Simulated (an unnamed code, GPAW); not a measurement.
**Polarisability and absorbance of two-dimensional TiSeO (model structure)**

A sheet has no bulk dielectric constant, so the results for TiSeO (model structure) are given per area. The cell was made here by substitution or stacking, whether or not such a phase is known. The cell is first relaxed with the unnamed code.

Program: GPAW 26.7.0. Level of theory: DFT, RPBE, plane-wave PAW (GPAW data sets), scalar-relativistic, RPA, optical limit. Results are calculated unless marked as measured.

This is a report of a sequence of runs, with most program output left out.

**1. Set-up**

The cell holds 3 atoms: 1 Se, 1 Ti and 1 O. Its edges and angles: a = 3.170 Å, b = 3.170 Å, c = 29.108 Å, α = 90.0°, β = 90.0°, γ = 120.0°. All S replaced by O in a single layer of TiSeS. Vacuum lies along c. The height across the vacuum is the one that the program set for its solve, not the one typed.

**2. Relaxation**

The structure was built or cut out here, so it is relaxed before any spectrum is computed.

This step: DFT, RPBE, plane-wave PAW, default files, scalar-relativistic, relaxation (unnamed code).

input.yaml

```yaml
crystal:
  lattice:
    - [3.1702466686, -2.9e-09, 0.0]
    - [-1.5851233318, 2.7455141527, 0.0]
    - [0.0, 0.0, 18.92030911]
  atoms:
    - { symbol: Se, position: [0.6666666667, 0.3333333333, 0.57013807] }
    - { symbol: Ti, position: [0.0, 0.0, 0.49375367] }
    - { symbol: O, position: [0.3333333333, 0.6666666667, 0.42986193] }
  periodic: [true, true, false]
kpoints:
  mp_grid: { grid: [8, 8, 1] }
scf:
  occupations: { method: fermi_dirac, width: 0.05 }
hamiltonian:
  xc: rpbe
output:
  forces: true
  stress: true
  write_density: true
  write_potential: true
  elf: true
  volumetric_format: npy
relax:
  f_tol: 0.02
  max_steps: 50
  cell: {}
```

Run with:

```bash
> dft run input.yaml --threads 1 --pin off --max-ram 4096MiB --backend cpu --events-out ev --progress --plain --runs-dir out
```

It took 50 s on 1 thread of Arm Neoverse V1, shared host; peak memory 0.46 GiB.

With the open boundary the program solves in a cell lengthened to 29.1 Å along the normal; volumes below are of that cell.

The steps of the relaxation:

```csv
step,energy less that of the first step (eV),largest force component (eV/Å),volume (Å³)
1,0.0000,8.2156,253.36
2,-1.5492,1.9435,261.90
3,-1.6460,0.2643,263.35
4,-1.6501,0.1170,264.12
5,-1.6528,0.0112,267.25
6*,-1.6580,0.0109,267.25
7,-1.6579,0.0001,267.47
8*,-1.6580,0.0001,267.47
```

Relaxation steps marked * repeat the geometry before them on a plane-wave basis chosen anew for their cell, so energy and pressure can jump there.

The run keeps the 6 symmetry operations that it works with, so distortions that break them were not tested.

```csv
cell as run,before,after,change
a (Å),3.170,3.257,+2.7 %
b (Å),3.170,3.257,+2.7 %
```

The atoms that moved most (Å, along periodic axes as changes of fractional coordinates times the final cell, across vacuum about the mean position):

```csv
atom,dx,dy,dz,length
Ti2,0.000,0.000,-0.264,0.264
O3,0.000,0.000,0.204,0.204
Se1,0.000,0.000,0.060,0.060
```

Final coordinates:

```xyz
3
Lattice="3.2574 0.0000 0.0000 -1.6287 2.8210 0.0000 0.0000 0.0000 29.1081" Properties=species:S:1:pos:R:3
Se    1.6287    0.9403   10.8469
Ti    0.0000    0.0000    9.0780
O     0.0000    1.8806    8.3374
```

The relaxation ends with a largest force component of 8.4e-5 eV/Å.

**3. Ground state**

First the ground state: is it a metal or has it a gap?

This step: DFT, RPBE, plane-wave PAW (GPAW data sets), scalar-relativistic, ground state (GPAW 26.7.0).

The cell differs from the one that the last finished run ended in (c 29.108 → 18.920 Å).

gs.py

```python
from ase import Atoms
from ase.dft.bandgap import bandgap
from gpaw import GPAW, PW, FermiDirac

atoms = Atoms(['Se', 'Ti', 'O'],
              cell=[[3.257354977358, -0.000000003001, 0.000000000000],
                    [-1.628677486080, 2.820952161037, 0.000000000000],
                    [0.000000000000, 0.000000000000, 18.920309110000]],
              scaled_positions=[[0.666666666667, 0.333333333333, 0.566315804900],
                                [0.000000000000, 1.000000000000, 0.472825428700],
                                [0.333333333333, 0.666666666667, 0.433684195100]],
              pbc=[True, True, False])
atoms.calc = GPAW(mode=PW(500), xc='RPBE', kpts={'size': (8, 8, 1), 'gamma': True},
                  occupations=FermiDirac(0.05), maxiter=150, txt='gs.txt')
print('energy (eV)', atoms.get_potential_energy())
print('Fermi level (eV)', atoms.calc.get_fermi_level())
print('valence electrons', atoms.calc.get_number_of_electrons())
print('gap (eV)', bandgap(atoms.calc, output=None)[0])
print('direct gap (eV)', bandgap(atoms.calc, direct=True, output=None)[0])
atoms.calc.write('gs.gpw')
```

Run with:

```bash
> OMP_NUM_THREADS=1 python gs.py
```

This run has no spin polarisation, although Ti can carry a moment.

This step gave:

* energy: -19.74 eV
* Fermi energy: -0.9844 eV
* gap on the k-mesh: 0.1883 eV
* direct gap on the mesh: 0.5078 eV
* electrons: 24

There is a gap, 0.19 eV on this mesh (points off the mesh can give less), so no carriers' term is needed.

**4. Bands for the response**

The response needs many more empty bands than the density does.

This step: DFT, RPBE, plane-wave PAW (GPAW data sets), scalar-relativistic, bands at fixed density (GPAW 26.7.0).

nscf.py

```python
from ase.dft.bandgap import bandgap
from gpaw import GPAW, FermiDirac

calc = GPAW('gs.gpw').fixed_density(kpts={'size': (24, 24, 1), 'gamma': True}, nbands=51, convergence={'bands': 45},
                                    occupations=FermiDirac(0.001), txt='nscf.txt')
print('gap (eV)', bandgap(calc, output=None)[0])
print('direct gap (eV)', bandgap(calc, direct=True, output=None)[0])
print('top band over the Fermi level (eV)', min(calc.get_eigenvalues(kpt=k)[44] for k in range(len(calc.get_ibz_k_points()))) - calc.get_fermi_level())
calc.write('full.gpw', mode='all')
```

Run with:

```bash
> OMP_NUM_THREADS=1 python nscf.py
```

**5. Dielectric function, RPA**

Transitions between filled and empty bands, summed over the zone, give the optical response, so mesh, band count and broadening shape it.

The induced potential is part of this response.

This step: DFT, RPBE, plane-wave PAW (GPAW data sets), scalar-relativistic, RPA, optical limit (GPAW 26.7.0).

df.py

```python
from gpaw.response.df import DielectricFunction

df = DielectricFunction('full.gpw', frequencies={'type': 'nonlinear', 'domega0': 0.03, 'omega2': 8},
                        ecut=80,
                        eta=0.2,
                        nbands=45,
                        truncation='2D',
                        txt='df.txt')
for direction in ['x', 'z']:
    df.get_polarizability(xc='RPA', direction=direction, filename=f'df_{direction}.csv')
```

Run with:

```bash
> OMP_NUM_THREADS=1 python df.py
```

This step gave:

- static polarisability along x: 13.18 Å
- strongest absorbance peak: 5.158 eV
- peak absorbance: 10.40 %

Some rows of df_x.csv (energy; Re and Im without local fields; Re and Im with them):

```text
0.000000, 13.449790, 0.000000, 13.174631, 0.000000
0.460735, 14.391947, 6.589753, 14.168160, 6.463701
0.943989, 4.654561, 9.295201, 4.448880, 9.339858
1.451455, 1.983523, 6.044449, 1.717083, 6.068575
1.984998, 1.715408, 4.807556, 1.334291, 4.738065
2.546682, 1.211904, 4.587988, 0.916742, 4.317671
3.138794, 0.079111, 2.822081, -0.079210, 2.580777
3.763875, 0.925277, 2.172603, 0.781664, 1.934681
4.424758, 1.582932, 2.797201, 1.511670, 2.524310
5.124608, 0.002201, 3.905042, 0.341213, 3.565707
5.866977, -0.984260, 2.461829, -0.857273, 2.582069
6.655862, -1.011433, 1.451802, -1.101510, 1.595162
7.495775, 0.268505, 1.245868, 0.097563, 1.148915
8.391833, 0.103270, 1.699051, -0.117122, 1.562152
9.349861, -0.451064, 1.871233, -0.475552, 1.508917
10.376517, -0.878759, 1.179457, -0.791388, 1.049972
11.479449, -0.740168, 1.019701, -0.612251, 0.905821
12.667487, -0.619525, 0.792360, -0.538133, 0.683596
13.950874, -0.618640, 0.707704, -0.453216, 0.572036
15.341572, -0.632704, 0.529686, -0.400351, 0.509551
16.853625, -0.552034, 0.345337, -0.414634, 0.423661
```

Values under the direct gap are tails of Lorentzian lines. Table of absorbance of the free sheet, E ∥ x by photon energy; read off at these points:

```csv
photon energy (eV),"absorbance of the free sheet, E ∥ x (%)"
0.00,0
0.50,2.34
1.00,5.32
1.50,5.25
2.00,5.66
2.50,6.38
2.70,6.75
3.00,5.55
3.50,4.51
4.00,4.76
4.50,7.09
5.00,10.3
5.17,10.4
5.50,10.1
6.00,8.21
6.50,7.39
7.00,4.17
7.50,5.22
8.00,7.39
8.50,7.92
8.70,8.59
9.00,8.17
9.50,8.12
10.00,7.90
10.50,6.12
11.00,5.94
11.50,6.18
12.00,5.47
12.50,5.20
13.00,5.01
13.50,4.79
14.00,4.87
14.50,4.55
15.00,4.39
15.50,4.70
16.00,4.52
16.50,4.65
17.00,4.30
17.50,4.01
```

The Im polarisability per area has structure finer than the step of the table below, so its rows give means over 1 eV, whole bins alone (the curve runs from 0 to 17.7 eV). Peaks (eV: height): E ∥ x 0.7: 10.5, 5.0: 3.61; E ∥ z 8.8: 0.170, 15.0: 0.226.

Values under the direct gap are tails of Lorentzian lines. Table of Im polarisability per area by photon energy; means over each step:

```csv
photon energy (eV),E ∥ x (Å),E ∥ z (Å)
1,8.45,9.9e-4
2,4.70,0.00189
3,3.21,0.00428
4,2.11,0.00768
5,3.30,0.0117
6,2.46,0.0279
7,1.19,0.0450
8,1.49,0.0665
9,1.58,0.150
10,1.31,0.120
11,0.929,0.169
12,0.773,0.195
13,0.645,0.199
14,0.566,0.202
15,0.492,0.210
16,0.474,0.197
17,0.417,0.238
```

The Re polarisability per area by photon energy:

```csv
photon energy (eV),E ∥ x (Å),E ∥ z (Å)
0.0,13.2,0.308
0.5,13.7,0.308
1.0,3.86,0.309
1.5,1.65,0.311
2.0,1.30,0.313
2.5,1.04,0.317
3.0,-0.272,0.320
3.5,0.393,0.325
4.0,1.11,0.329
4.5,1.49,0.336
5.0,0.684,0.343
5.5,-0.365,0.355
6.0,-0.857,0.372
6.5,-0.965,0.370
7.0,-0.592,0.371
7.5,0.0997,0.386
8.0,0.0564,0.412
8.5,-0.111,0.446
9.0,-0.389,0.370
9.5,-0.501,0.352
10.0,-0.724,0.366
10.5,-0.728,0.400
11.0,-0.566,0.393
11.5,-0.614,0.377
12.0,-0.625,0.358
12.5,-0.541,0.354
13.0,-0.522,0.327
13.5,-0.506,0.342
14.0,-0.454,0.346
14.5,-0.486,0.343
15.0,-0.400,0.334
15.5,-0.410,0.331
16.0,-0.407,0.371
16.5,-0.411,0.388
17.0,-0.409,0.405
17.5,-0.389,0.425
```

**6. Results**

| Item | Value |
| --- | --- |
| static polarisability along x | 13.2 Å |
| strongest absorbance peak | 5.16 eV |
| peak absorbance | 10.4 % |

What this shows: At this level (RPBE, RPA) the TiSeO sheet has a static in-plane polarisability of 13.18 Å and absorbs 5.6 % of green light at normal incidence. In the base run the highest peak of the absorbance is 10.4 % of normally incident light, at 5.16 eV (E ∥ x, up to 18 eV). On the mesh the gap is 0.19 eV and the least direct gap 0.51 eV, so on this mesh the band edges lie at different points. Excitons and phonon-assisted transitions are missing; RPBE gaps are as a rule too small, which pulls the onset down and the polarisability up. The sum runs over mesh points, so small or evenly spaced maxima can still be ripples of the mesh. The curves end at 18 eV, about where the summed bands run out. GPAW gives the polarisability directly, with the Coulomb interaction cut off across the sheet. The gap is small and seen on the mesh alone; bands may touch between the points, and no carriers' term was added. In this version of GPAW the matrix elements of the optical limit are incomplete, which can lower ε − 1 by up to a tenth where first-row anions or d states rule, and shift it by more in d metals.

[Machine, clock and banner lines and Python warnings are left out of the logs.]

[Logs are printed without paths, hosts, clocks, repeated set-up lines and the standing remarks that a program may print on its own settings, such as how far it seeks lower states.]

[Hosts, paths, dates, database ids (printed as entryN), source tags and the programs' standing remarks are cut or masked in the printed files.]
